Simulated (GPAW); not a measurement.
**Core-hole calculation of the S K edge in TaS2 (R-3m)**

Aim: the dependence of the S K near-edge features of TaS2 (R-3m) on volume.

Main program and level: GPAW 26.7.0; X-ray absorption from dipole matrix elements to empty bands, plane-wave PAW LDA, without spin-orbit coupling.

The database entry behind the starting cell has ideal inner coordinates that were not refined, so it need not match the best structure at ambient conditions.

### 1. Starting point

It takes space group R-3m (No. 166, trigonal). Conventional cell: a = 3.320 Å, b = 3.320 Å, c = 18.290 Å, α = 90.00°, β = 90.00°, γ = 120.00°. Ta has 6 S at 2.45 Å nearest. Nearest to S lie 3 Ta at 2.45 Å. Farther neighbours and most contacts between anions are not listed.

### 2. Ground state of the crystal

The ground state comes first: it tells whether the system has a gap, which decides how the excited electron is treated.

Contents of scf.py:

```python
import numpy as np
from ase import Atoms
from ase.parallel import parprint, paropen
from gpaw import GPAW, PW, FermiDirac, Mixer, MixerDif, setup_paths
from gpaw.test import gen
setup_paths.insert(0, '.')
gen('S', name='nch1s', xcname='LDA', corehole=(1, 0, 0), write_xml=True)
from gpaw.mpi import world
world.barrier()

atoms = Atoms('TaS2',
    cell=[[1.66, 0.95840145, 6.09666667],
     [-1.66, 0.95840145, 6.09666667],
     [0, -1.91680289, 6.09666667]],
    scaled_positions=[[0, 0, 0],
     [0.75, 0.75, 0.75],
     [0.25, 0.25, 0.25]],
    pbc=True)
atoms.calc = calc = GPAW(legacy_gpaw=True, mode=PW(430), xc='LDA', setups={1: 'nch1s'},
    kpts={'size': (9, 9, 9), 'gamma': True}, occupations=FermiDirac(0.05),
    charge=0, mixer=Mixer(0.1, 5, 50), maxiter=150,
    convergence={'density': 0.0001}, txt='scf.txt')
energy = atoms.get_potential_energy() + calc.get_reference_energy()
ef = calc.get_fermi_level()
out = dict(energy=energy, fermi=ef, forces=atoms.get_forces().tolist())
parprint(f'all-electron energy {energy:.4f} eV, Fermi level {ef:.4f} eV')
ev = np.array([[calc.get_eigenvalues(k, s) for k in range(len(calc.get_ibz_k_points()))] for s in range(calc.get_number_of_spins())])
out['homo'], out['lumo'], out['counts'] = ev[ev < ef].max(), ev[ev > ef].min(), sorted(set((ev < ef).sum((0, 2)).tolist()))
out['filled'] = (ev[:, 0] < ef).sum(1).tolist()
import json
with paropen('out.json', 'w') as f:
    json.dump(out, f)
```

Started as:

```sh
> OMP_NUM_THREADS=1 mpirun -n 2 gpaw python scf.py
```

Numbers of over 12 decimals in the logs are rounded to 6 here.

Log:

```text
Input parameters:
  convergence: {density: 0.0001}
  kpts: {gamma: True,
         size: (9, 9, 9)}
  maxiter: 150
  mixer: {backend: pulay,
          beta: 0.1,
          method: separate,
          nmaxold: 5,
          weight: 50}
  mode: {ecut: 430.0,
         name: pw}
  occupations: {fixmagmom: False,
                name: fermi-dirac,
                width: 0.05}
  setups: {1: nch1s}

Initialize ...

[... PAW data sets ...]

Reference energy: -445571.487469  # eV

Spin-paired calculation

[... convergence settings ...]
Symmetries present (total): 2
  [... symmetry matrices ...]

729 k-points: 9 x 9 x 9 Monkhorst-Pack grid
205 k-points in the irreducible part of the Brillouin zone
       k-points in crystal coordinates                weights
   0:     0.00000000    0.00000000    0.00000000          1/729
   1:     0.00000000    0.00000000    0.11111111          2/729
   2:     0.00000000    0.00000000    0.22222222          2/729
   3:     0.00000000    0.00000000    0.33333333          2/729
   4:     0.00000000    0.00000000    0.44444444          2/729
   5:     0.11111111   -0.11111111    0.00000000          2/729
   6:     0.11111111   -0.11111111    0.11111111          4/729
   7:     0.11111111   -0.11111111    0.22222222          4/729
   8:     0.11111111   -0.11111111    0.33333333          4/729
   9:     0.11111111   -0.11111111    0.44444444          4/729
          ...
 204:     0.44444444    0.44444444    0.44444444          2/729

Wave functions: Plane wave expansion
  Cutoff energy: 430.000 eV
  Number of coefficients (min, max): 1164, 1206
  Pulay-stress correction: 0.000000 eV/Ang^3 (de/decut=0.000000)
  Using FFTW library
  Wavefunction extrapolation:
    Improved wavefunction reuse through dual PAW basis

Occupation numbers: Fermi-Dirac:
  width: 0.0500  # eV

Eigensolver
   Davidson(niter=2)

Densities:
  Coarse grid: 32*32*32 grid
  Fine grid: 64*64*64 grid
  Total Charge: 0.000000

Density mixing:
  Method: separate
  Backend: pulay
  Linear mixing parameter: 0.1
  old densities: 5
  Width of damping distribution: 1.1
  Damping of long wavelength oscillations: 50

[... Hamiltonian set-up ...]
Number of atoms: 3
Number of atomic orbitals: 21
Number of bands in calculation: 19
Number of valence electrons: 25
Bands to converge: occupied

... initialized

Initializing position-dependent things.

Density initialized from atomic densities
Creating initial wave functions:
  19 bands from LCAO basis set

       S

       S

       Ta

Atomic positions and initial magnetic moments

Positions:
   0 Ta     0.000000    0.000000    0.000000    ( 0.0000,  0.0000,  0.0000)
   1 S     -0.000000    0.000000   13.717500    ( 0.0000,  0.0000,  0.0000)
   2 S      0.000000    0.000000    4.572500    ( 0.0000,  0.0000,  0.0000)

Unit cell:
           periodic     x           y           z      points  spacing
  1. axis:    yes    1.660000    0.958401    6.096667    32     0.0888
  2. axis:    yes   -1.660000    0.958401    6.096667    32     0.0888
  3. axis:    yes    0.000000   -1.916803    6.096667    32     0.0888

  Lengths:   6.390890   6.390890   6.390890
  Angles:   30.109831  30.109831  30.109831

Effective grid spacing dv^(1/3) = 0.1211

iter:   1   -24.023079
iter:   2   -23.903053   -0.84  -1.19
iter:   3   -23.640826   -1.71  -1.25
iter:   4   -23.578354   -2.12  -1.44
iter:   5   -23.612394   -1.72  -1.60
iter:   6   -23.566756   -2.57  -1.86
iter:   7   -23.566092   -3.59  -2.40
iter:   8   -23.569355c  -2.62  -2.49
iter:   9   -23.563375c  -3.17  -2.29
iter:  10   -23.563553c  -4.04  -3.01
iter:  11   -23.563280c  -4.54  -2.93
iter:  12   -23.563276c  -5.96  -3.56
iter:  13   -23.563276c  -6.29  -3.82
iter:  14   -23.563274c  -6.57  -3.89
iter:  15   -23.563274c  -7.91c -4.81c

Converged after 15 iterations.

Dipole moment: (-0.000000, -0.000000, 0.000000) |e|*Ang

Energy contributions relative to reference atoms: (reference = -445571.487469)

Kinetic:        +20.653360
Potential:      -22.107629
External:        +0.000000
XC:             -21.898503
Entropy (-ST):   -0.011585
Local:           -0.204710
SIC:             +0.000000
--------------------------
Free energy:    -23.569066
Extrapolated:   -23.563274

Showing only first 2 kpts
 Kpt  Band  Eigenvalues  Occupancy
  0    10      6.90393    1.99978
  0    11      6.90393    1.99978
  0    12      7.44550    0.30051
  0    13      7.53842    0.05367

  1    10      6.09417    2.00000
  1    11      6.21075    2.00000
  1    12      7.38707    0.72522
  1    13      8.11623    0.00000

Fermi level: 7.35887

No gap
No difference between direct/indirect transitions

Forces in eV/Ang:
  0 Ta    0.00000   -0.00000   -0.00000
  1 S     0.00000    0.00000    0.01183
  2 S     0.00000   -0.00000   -0.01183
Scalar-relativistic atomic LDA calculation for S (Sulfur, Z=16)
Core hole in 1s state (1s occupation: 2.0)
450 radial gridpoints.
|------------------------------------------------|
|------------------------------------------------|
[... the atom generator's iteration count ...]

Energy contributions:
-------------------------
Kinetic:     +398.923399
XC:           -24.210329
Potential:   -772.509196
-------------------------
Total:       -397.796126

state      eigenvalue         ekin         rmax
-----------------------------------------------
1s^2.0 :   -88.078630   121.519046        0.063
2s^2.0 :    -7.745453    18.438857        0.389
2p^6.0 :    -5.751715    17.606302        0.325
3s^2.0 :    -0.634959     2.788351        1.406
3p^4.0 :    -0.261139     1.948270        1.598
-----------------------------------------------
(units: Bohr and Hartree)

Generating PAW setup
Kinetic energy of the core from tauc = 386.637961
Cutoffs:
rc(s)=1.840
rc(p)=1.850
rc(d)=1.700
rc(vbar)=1.720
rc(comp)=1.430
rc(nct)=1.850

Kinetic energy of the core states: 385.553617
Charge: 0.0
Core electrons: 10.0
Valence electrons: 6.0
Pseudo-core charge: 0.059824
Shape function alpha=4.890
Pseudo-electron charge 6.430847
state    eigenvalue         norm
--------------------------------
3s(2) :    -0.634959     1.191395
*s    :     0.365041
3p(4) :    -0.261139     0.997058
*p    :     0.738861
*d    :     0.000000
--------------------------------

Diagonalizing with gridspacing h=0.050

state   all-electron     PAW
-------------------------------
3s:      -0.634959    -0.635587
3p:      -0.261139    -0.261554
*d:                    0.043150
*f:                    0.074695
-------------------------------
all-electron energy -445595.0507 eV, Fermi level 7.3589 eV
```

Wall time 74 s (2 MPI ranks of Arm Neoverse V2, shared host); peak memory 0.27 GiB.

The mesh shows no gap, so the system is treated as a metal and the core electron is put at the Fermi level (neutral cell).

### 3. Supercell without a hole, the energy reference

The photon energy needs a difference of total energies, so the cell and mesh of the coming hole run are first run without a hole.

Changes to scf.py since step 2:

```diff
@@ -10,12 +10,18 @@
 
-atoms = Atoms('TaS2',
-    cell=[[1.66, 0.95840145, 6.09666667],
-     [-1.66, 0.95840145, 6.09666667],
-     [0, -1.91680289, 6.09666667]],
+atoms = Atoms('Ta3S6',
+    cell=[[-4.98, -2.87520434, 0],
+     [4.98, -2.87520434, 0],
+     [1.66, 0.95840145, 6.09666667]],
     scaled_positions=[[0, 0, 0],
-     [0.75, 0.75, 0.75],
-     [0.25, 0.25, 0.25]],
+     [0.66666667, 0.33333333, 0],
+     [0.33333333, 0.66666667, 0],
+     [0.75, 0, 0.25],
+     [0.41666667, 0.33333333, 0.25],
+     [0.08333333, 0.66666667, 0.25],
+     [0.25, 0, 0.75],
+     [0.91666667, 0.33333333, 0.75],
+     [0.58333333, 0.66666667, 0.75]],
     pbc=True)
-atoms.calc = calc = GPAW(legacy_gpaw=True, mode=PW(430), xc='LDA', setups={1: 'nch1s'},
-    kpts={'size': (9, 9, 9), 'gamma': True}, occupations=FermiDirac(0.05),
+atoms.calc = calc = GPAW(legacy_gpaw=True, mode=PW(430), xc='LDA', setups={3: 'nch1s'},
+    kpts={'size': (4, 4, 3), 'gamma': True}, occupations=FermiDirac(0.1),
     charge=0, mixer=Mixer(0.1, 5, 50), maxiter=150,
```

Log:

```text
Input parameters:
  convergence: {density: 0.0001}
  kpts: {gamma: True,
         size: (4, 4, 3)}
  maxiter: 150
  mixer: {backend: pulay,
          beta: 0.1,
          method: separate,
          nmaxold: 5,
          weight: 50}
  mode: {ecut: 430.0,
         name: pw}
  occupations: {fixmagmom: False,
                name: fermi-dirac,
                width: 0.1}
  setups: {3: nch1s}

Initialize ...

[...]
3s(2) :    -0.634959     1.191395
*s    :     0.365041
3p(4) :    -0.261139     0.997058
*p    :     0.738861
*d    :     0.000000
--------------------------------

Diagonalizing with gridspacing h=0.050

state   all-electron     PAW
-------------------------------
3s:      -0.634959    -0.635587
3p:      -0.261139    -0.261554
*d:                    0.043150
*f:                    0.074695
-------------------------------
all-electron energy -1336785.2146 eV, Fermi level 7.4016 eV
[key lines of the parts left out:]
Converged after 20 iterations.
Dipole moment: (-0.000000, -0.000000, -0.000000) |e|*Ang
Free energy:    -70.803724
Fermi level: 7.40164
```

It took 61 s on 2 MPI ranks; peak memory 0.27 GiB.

Reference energy: -1336785.215 eV with the cores included.

(Part 1 of 3 ends here.)

[Banner, clock and machine lines of the logs are left out without a mark of their own.]

[Logs are printed without paths, hosts, clocks, repeated set-up lines and the standing remarks that a program may print on its own settings, such as how far it seeks lower states.]

[Hosts, paths, dates, database ids (printed as entryN), source tags and the programs' standing remarks are cut or masked in the printed files.]

[Lists of maxima count a maximum above −3 eV only where it reaches 4 % of the highest in the window and stands out from its surroundings by 2 % of it (1.5 % where it reaches 55 %); shoulders and weaker maxima are passed over, and of the rest the first, up to two pre-edge ones and the few strongest are named.]
